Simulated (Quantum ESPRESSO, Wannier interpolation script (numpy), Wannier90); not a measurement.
# Strain and the Hall conductivities of FeCo, part 2 of 2

How sensitive is the Hall response of FeCo to the lattice?

Quantum ESPRESSO and Wannier90; PBE, plane waves, spinors with spin–orbit coupling; Wannier interpolation.

So far. Step 6 (Interpolation on dense meshes): On the meshes from coarse to fine the spin Hall component z:xy at 100 K reads 5, -8 and -10 (hbar/e) S/cm. The value is small, and the last step changes it by about 2. Step 7 (The state with spin–orbit coupling, Quantum ESPRESSO): The run ends ferromagnetic, in the typed pattern.

### 8. Wannier90

Level of this step: PBE plane-wave DFT on spinors with spin-orbit coupling, PseudoDojo norm-conserving fully relativistic potentials; Wannier functions (Wannier90).

Wannier90 is run for this member, with no localisation steps.

w.win reads:

```
num_wann = 36
num_bands = 74
exclude_bands = 1-16
dis_win_max = 69.14
dis_froz_max = 21.36
dis_num_iter = 100
dis_conv_tol = 1e-7
dis_mix_ratio = 0.8
num_iter = 0
conv_tol = 1e-6
conv_window = 4
num_print_cycles = 50
guiding_centres = true
spinors = true
spn_formatted = true
write_u_matrices = true
begin projections
f=0.500000,0.500000,0.500000:s;p;d
f=0.000000,0.000000,0.000000:s;p;d
end projections
begin unit_cell_cart
ang
 2.80151899 0.00000000 0.00000000
 0.00000000 2.80151899 0.00000000
 0.00000000 0.00000000 2.97128000
end unit_cell_cart
begin atoms_frac
Fe 0.50000000 0.50000000 0.50000000
Co 0.00000000 0.00000000 0.00000000
end atoms_frac
mp_grid = 5 5 5
begin kpoints
 0.0000000000 0.0000000000 0.0000000000
 0.0000000000 0.0000000000 0.2000000000
 0.0000000000 0.0000000000 0.4000000000
 ... (the rest of the uniform mesh)
end kpoints
```

The run is started by

```sh
$ OMP_NUM_THREADS=1 mpirun -n 4 wannier90.x w > wannier90.out
```

Output:

```text
[excerpt: banners, tables of k-points and intermediate centres left out]
                                    SYSTEM
                                    ------
                              Lattice Vectors (Ang)
                    a_1     2.801519   0.000000   0.000000
                    a_2     0.000000   2.801519   0.000000
                    a_3     0.000000   0.000000   2.971280
                   Unit Cell Volume:      23.32012  (Ang^3)
                        Reciprocal-Space Vectors (Ang^-1)
                    b_1     2.242778   0.000000   0.000000
[...]
 All done: wannier90 exiting
```

Hardware: 4 MPI ranks of Intel Xeon at 2.50GHz (Skylake/Cascade Lake), shared host.

This step gave:

- gauge-invariant spread: 19.54 Å²
- diagonal spread: 2.24e-6 Å²
- off-diagonal spread: 16.23 Å²
- total spread: 35.77 Å²

Interpolated by postw90 (geninterp) along a path through the zone, the model misses the run's bands near the Fermi energy by 11 meV r.m.s. (79 meV at most).

### 9. Interpolation on dense meshes

The same sums are made on Wannier90's model.

berry.in reads:

```
seed = w
model = wannier90
reduce_mesh = true
fermi_energy = 18.35688
temperature = 100
threads = 4
electrons = 17
moments = -0.000 0.000 2.891  0.000 -0.000 1.818
meshes = 25 25 25  60 60 60  90 90 90
outer_window = 9.11 69.14
frozen_window = 9.11 21.36
broadening = 0.05
plane = -0.5 -0.5 -0.0  1 0 0  0 1 0
plane_points = 61
node_window = 0.2
node_mesh = 14
```

The run is started by

```sh
$ python berry.py berry.in
```

Output:

```text
Wannier interpolation of Berry-phase quantities

 bands 74, functions 36, k-points 125 (5 5 5), neighbours 6
 states in the outer window: 66 to 73; frozen: 20 to 24
 subspace: Omega_I = 19.5353 A^2 [...]; least singular value of the projections 2.52e-01; [...]; share on the trial orbitals 0.9805
 total spread 35.7699 A^2
   n      centre (A)                     spread (A^2)
   1    1.4008    1.4008    1.4856     1.6442
   2    1.4008    1.4008    1.4856     1.6752
   3    1.4008    1.4008    1.4856     1.6080
   4    1.4008    1.4008    1.4856     1.6586
   5    1.4008    1.4008    1.4856     1.5545
   6    1.4008    1.4008    1.4856     1.5900
[...]
sums are averaged over 16 operations of the point group (8 with time reversal)
 Fermi level of the model for 17 electrons at 100 K: 18.3754 eV (+19 meV from the typed one)
 model ready after 46 s

 anomalous Hall conductivity at the Fermi level (S/cm)
   mesh            T = 0: yz          zx          xy    |  T: yz          zx          xy       seconds   points summed
   25   25   25          0.0         0.0      -481.5  |         0.0         0.0      -418.0      42.6     15625
   60   60   60          0.0         0.0      -330.0  |         0.0         0.0      -371.9      58.7     24500
   90   90   90          0.0         0.0      -381.1  |         0.0         0.0      -367.1     166.9     68750
 mesh 25 25 25: spin Hall z:xy x:yz y:zx     -52.6     539.9     404.3; orbital    1708.0    1574.5    1711.3; Nernst   0.000   0.000   0.108
 mesh 60 60 60: spin Hall z:xy x:yz y:zx     -29.9     526.9     532.4; orbital    1725.2    1616.0    1668.1; Nernst   0.000   0.000   0.565
 mesh 90 90 90: spin Hall z:xy x:yz y:zx     -37.6     513.2     443.8; orbital    1679.7    1605.3    1676.0; Nernst   0.000   0.000   0.354
 largest part removed by the averaging on the shifted mesh 25 25 25 (noise of model and mesh): ahc 4, shc 68, ohc 124

 at the Fermi level, T = 100 K: states below 17.000, density of states 1.295 /eV a cell
 anomalous Nernst conductivity yz zx xy (A/(m K)):     0.000     0.000     0.354
 plasma energies xx yy zz (eV):    6.373    6.373    6.307
 spin moment of the model (muB):    0.000    0.000    4.597
 orbital moment about the atoms (muB):   0.0000   0.0000   0.1511
 spin Hall conductivity ((hbar/e) S/cm); rows current, columns field
   x         0.0        0.0        0.0
             0.0        0.0      513.2
             0.0     -443.8        0.0
   y         0.0        0.0     -513.2
             0.0        0.0        0.0
           443.8        0.0        0.0
   z         0.0      -37.6        0.0
            37.6        0.0        0.0
             0.0        0.0        0.0
 orbital (atom-centred) Hall conductivity ((hbar/e) S/cm); rows current, columns field
   x         0.0        0.0        0.0
             0.0        0.0     1605.3
             0.0    -1676.0        0.0
   y         0.0        0.0    -1605.3
             0.0        0.0        0.0
          1676.0        0.0        0.0
   z         0.0     1679.7        0.0
         -1679.7        0.0        0.0
             0.0        0.0        0.0
[...]
curvature map on 61 x 61 points: largest |Omega| x y z (A^2)        0.0        0.0       50.8

 touching points of neighbouring bands within 0.2 eV: 34 found (25 s; the search isn't exhaustive)
    k (fractional)              lower band  E-EF (eV)  Chern number
   0.3165  -0.0665   0.0000       18       0.006 line or unresolved
  -0.0665   0.3165   0.0000       18       0.006 line or unresolved
   0.0000  -0.5000  -0.2645       19       0.147 line or unresolved
   0.5000   0.0000  -0.2645       19       0.147 line or unresolved
   0.5000   0.0005   0.2645       19       0.147 line or unresolved
   0.0005   0.5000   0.2645       19       0.147 line or unresolved
   0.0000   0.0000  -0.3861       20       0.150 line or unresolved
  -0.2877   0.0560   0.0000       18       0.129 line or unresolved
   0.0560  -0.2877   0.0000       18       0.129 line or unresolved
  -0.4699  -0.4802   0.0000       16      -0.084 line or unresolved
   0.0821  -0.3265   0.0000       18      -0.008 line or unresolved
  -0.3265   0.0821   0.0000       18      -0.008 line or unresolved
   0.2810   0.0559   0.0000       18       0.161 line or unresolved
   0.0559   0.2810   0.0000       18       0.161 line or unresolved
   0.0956  -0.4114   0.0000       19       0.085 line or unresolved
  -0.4114   0.0956   0.0000       19       0.085 line or unresolved
   0.4503   0.0860   0.0000       19       0.017 line or unresolved
   0.0860   0.4503   0.0000       19       0.017 line or unresolved
   0.3257   0.0801   0.0000       18      -0.009 line or unresolved
   0.0801   0.3257   0.0000       18      -0.009 line or unresolved
   0.0685  -0.3186   0.0000       18       0.000 line or unresolved
  -0.3186   0.0685   0.0000       18       0.000 line or unresolved
  -0.3001  -0.0579   0.0000       18       0.071 line or unresolved
  -0.0579  -0.3001   0.0000       18       0.071 line or unresolved
  -0.0719  -0.3214   0.0000       18      -0.006 line or unresolved
  -0.3214  -0.0719   0.0000       18      -0.006 line or unresolved
  -0.0616  -0.4661   0.0000       20      -0.046 line or unresolved
  -0.4661  -0.0616   0.0000       20      -0.046 line or unresolved
   0.4485  -0.0740   0.0000       19      -0.006 line or unresolved
  -0.0740   0.4485   0.0000       19      -0.006 line or unresolved
  -0.4071  -0.0995   0.0000       19       0.099 line or unresolved
  -0.0995  -0.4071   0.0000       19       0.099 line or unresolved
  -0.4547   0.0628   0.0000       20      -0.033 line or unresolved
   0.0628  -0.4547   0.0000       20      -0.033 line or unresolved

 done after 357 s
```

It took 6 min on 4 threads; peak memory 0.6 GiB.

The model follows the run's bands within 1.5 eV of the Fermi energy to 11 meV r.m.s. and 79 meV at worst, inside the 50 and 400 meV that were set as limits.

On the meshes from coarse to fine the Hall conductivity along the spin axis at 100 K reads -418, -372 and -367 S/cm. The last step changes it by about 1 %.

On the meshes from coarse to fine the spin Hall component z:xy at 100 K reads -53, -30 and -38 (hbar/e) S/cm. The last step changes it by about 20 %, so the sum is not converged.

### 10. The other members

The remaining members follow the same steps, on meshes that follow the cell. Their meshes and the values on the three meshes of the zone sum are listed; a run whose values don't stand shows the reason.

```
                 run  SCF mesh  Wannier mesh  finest sum  net moment (μB)  Hall value where the run is magnetic, else spin Hall, on the three meshes
 axial strain -0.020     7×7×8         5×5×5    90×90×90             4.54                                                           -164, -209, -230
volume strain -0.030     7×7×7         5×5×5    90×90×90             4.54                                   the model could not be checked on a path
volume strain +0.030     7×7×7         5×5×5    85×85×85             4.57                                                           -285, -251, -215
```

### 11. Trends

```csv
run,Hall conductivity along the spin axis (S/cm),spin Hall conductivity ((hbar/e) S/cm),"miss along the path near the Fermi energy, r.m.s. (eV)"
unstrained,-290,-10,0.0083
axial strain +0.040,-367,-38,0.0112
axial strain -0.020,-230,4,0.0082
volume strain +0.030,-215,-16,0.008
```

The runs together. The anomalous Hall conductivity by shift of the Fermi energy, zero at the neutral filling:

| shift of the Fermi energy (eV) | unstrained (S/cm) | axial strain +0.040 (S/cm) | axial strain -0.020 (S/cm) | volume strain +0.030 (S/cm) |
| --- | --- | --- | --- | --- |
| -1.4 | -86.8 | -490 | 416 | 136 |
| -1.2 | -500 | -926 | -338 | -576 |
| -1.0 | 400 | -523 | -503 | -42.6 |
| -0.8 | -60.9 | -70.4 | -115 | -117 |
| -0.6 | -113 | -88.4 | -130 | -76.4 |
| -0.4 | -112 | -90.6 | -108 | -148 |
| -0.2 | -254 | -109 | -216 | -219 |
| 0.0 | -290 | -367 | -230 | -215 |
| 0.2 | 17.8 | -93.9 | 66.7 | -60.5 |
| 0.4 | -680 | -158 | -248 | -702 |
| 0.6 | -390 | -702 | -150 | -309 |
| 0.8 | 127 | 356 | -650 | 431 |
| 1.0 | -29.5 | 1223 | 165 | 290 |
| 1.2 | 177 | 43.9 | 1.70 | 320 |
| 1.4 | 23.7 | 231 | -159 | -12.2 |

### 12. Results

```
Hall conductivity along the spin axis, unstrained           : -290 S/cm, in doubt
Hall conductivity along the spin axis, axial strain +0.040  : -367 S/cm
Hall conductivity along the spin axis, axial strain -0.020  : -230 S/cm
Hall conductivity along the spin axis, volume strain +0.030 : -215 S/cm, in doubt
```

**Reading.** The Hall conductivity along the spin axis spans -367 to -215, but some of these values are in doubt, so no trend is shown. Atoms moved with the cell and were not relaxed. In doubt for unstrained: the Hall value (not converged in the mesh) and the spin Hall value (its sign changes between the meshes; on the coarsest mesh the averaging over the point group removed a part that isn't small against it). In doubt for axial strain +0.040: the spin Hall value (not converged in the mesh; on the coarsest mesh the averaging over the point group removed a part that isn't small against it). In doubt for axial strain -0.020: the spin Hall value (on the coarsest mesh the averaging over the point group removed a part that isn't small against it). In doubt for volume strain +0.030: the Hall value (not converged in the mesh) and the spin Hall value (on the coarsest mesh the averaging over the point group removed a part that isn't small against it). The net moments of the self-consistent runs, an atom, are 2.27 μB (unstrained), 2.29 μB (axial strain +0.040), 2.27 μB (axial strain -0.020), 2.27 μB (volume strain -0.030) and 2.29 μB (volume strain +0.030). The last mesh step of the sums reaches 39 S/cm, and differences under that aren't resolved. Axial strain changes the main axis by the stated share at fixed volume. Only the intrinsic part is computed; wherever there are carriers, scattering adds side-jump and skew parts of either sign. The typed magnetic state was kept; it was not shown to be the lowest, and a real sample may order otherwise.

[Logs and program files are shortened in this print: banners, set-up blocks, solver, clock and traceback lines can be left out without a mark of their own.]

[Logs are printed without paths, hosts, clocks, repeated set-up lines and the standing remarks that a program may print on its own settings, such as how far it seeks lower states.]

[Hosts, paths, dates, database ids (printed as entryN), source tags and the programs' standing remarks are cut or masked in the printed files.]

[Where a cell is said to come from a database of computed structures, the database is the Materials Project.]

[Lattice constants of own cells that a recipe calls measured were typed without a cited source.]

[This study's Quantum ESPRESSO runs used version 7.5.]
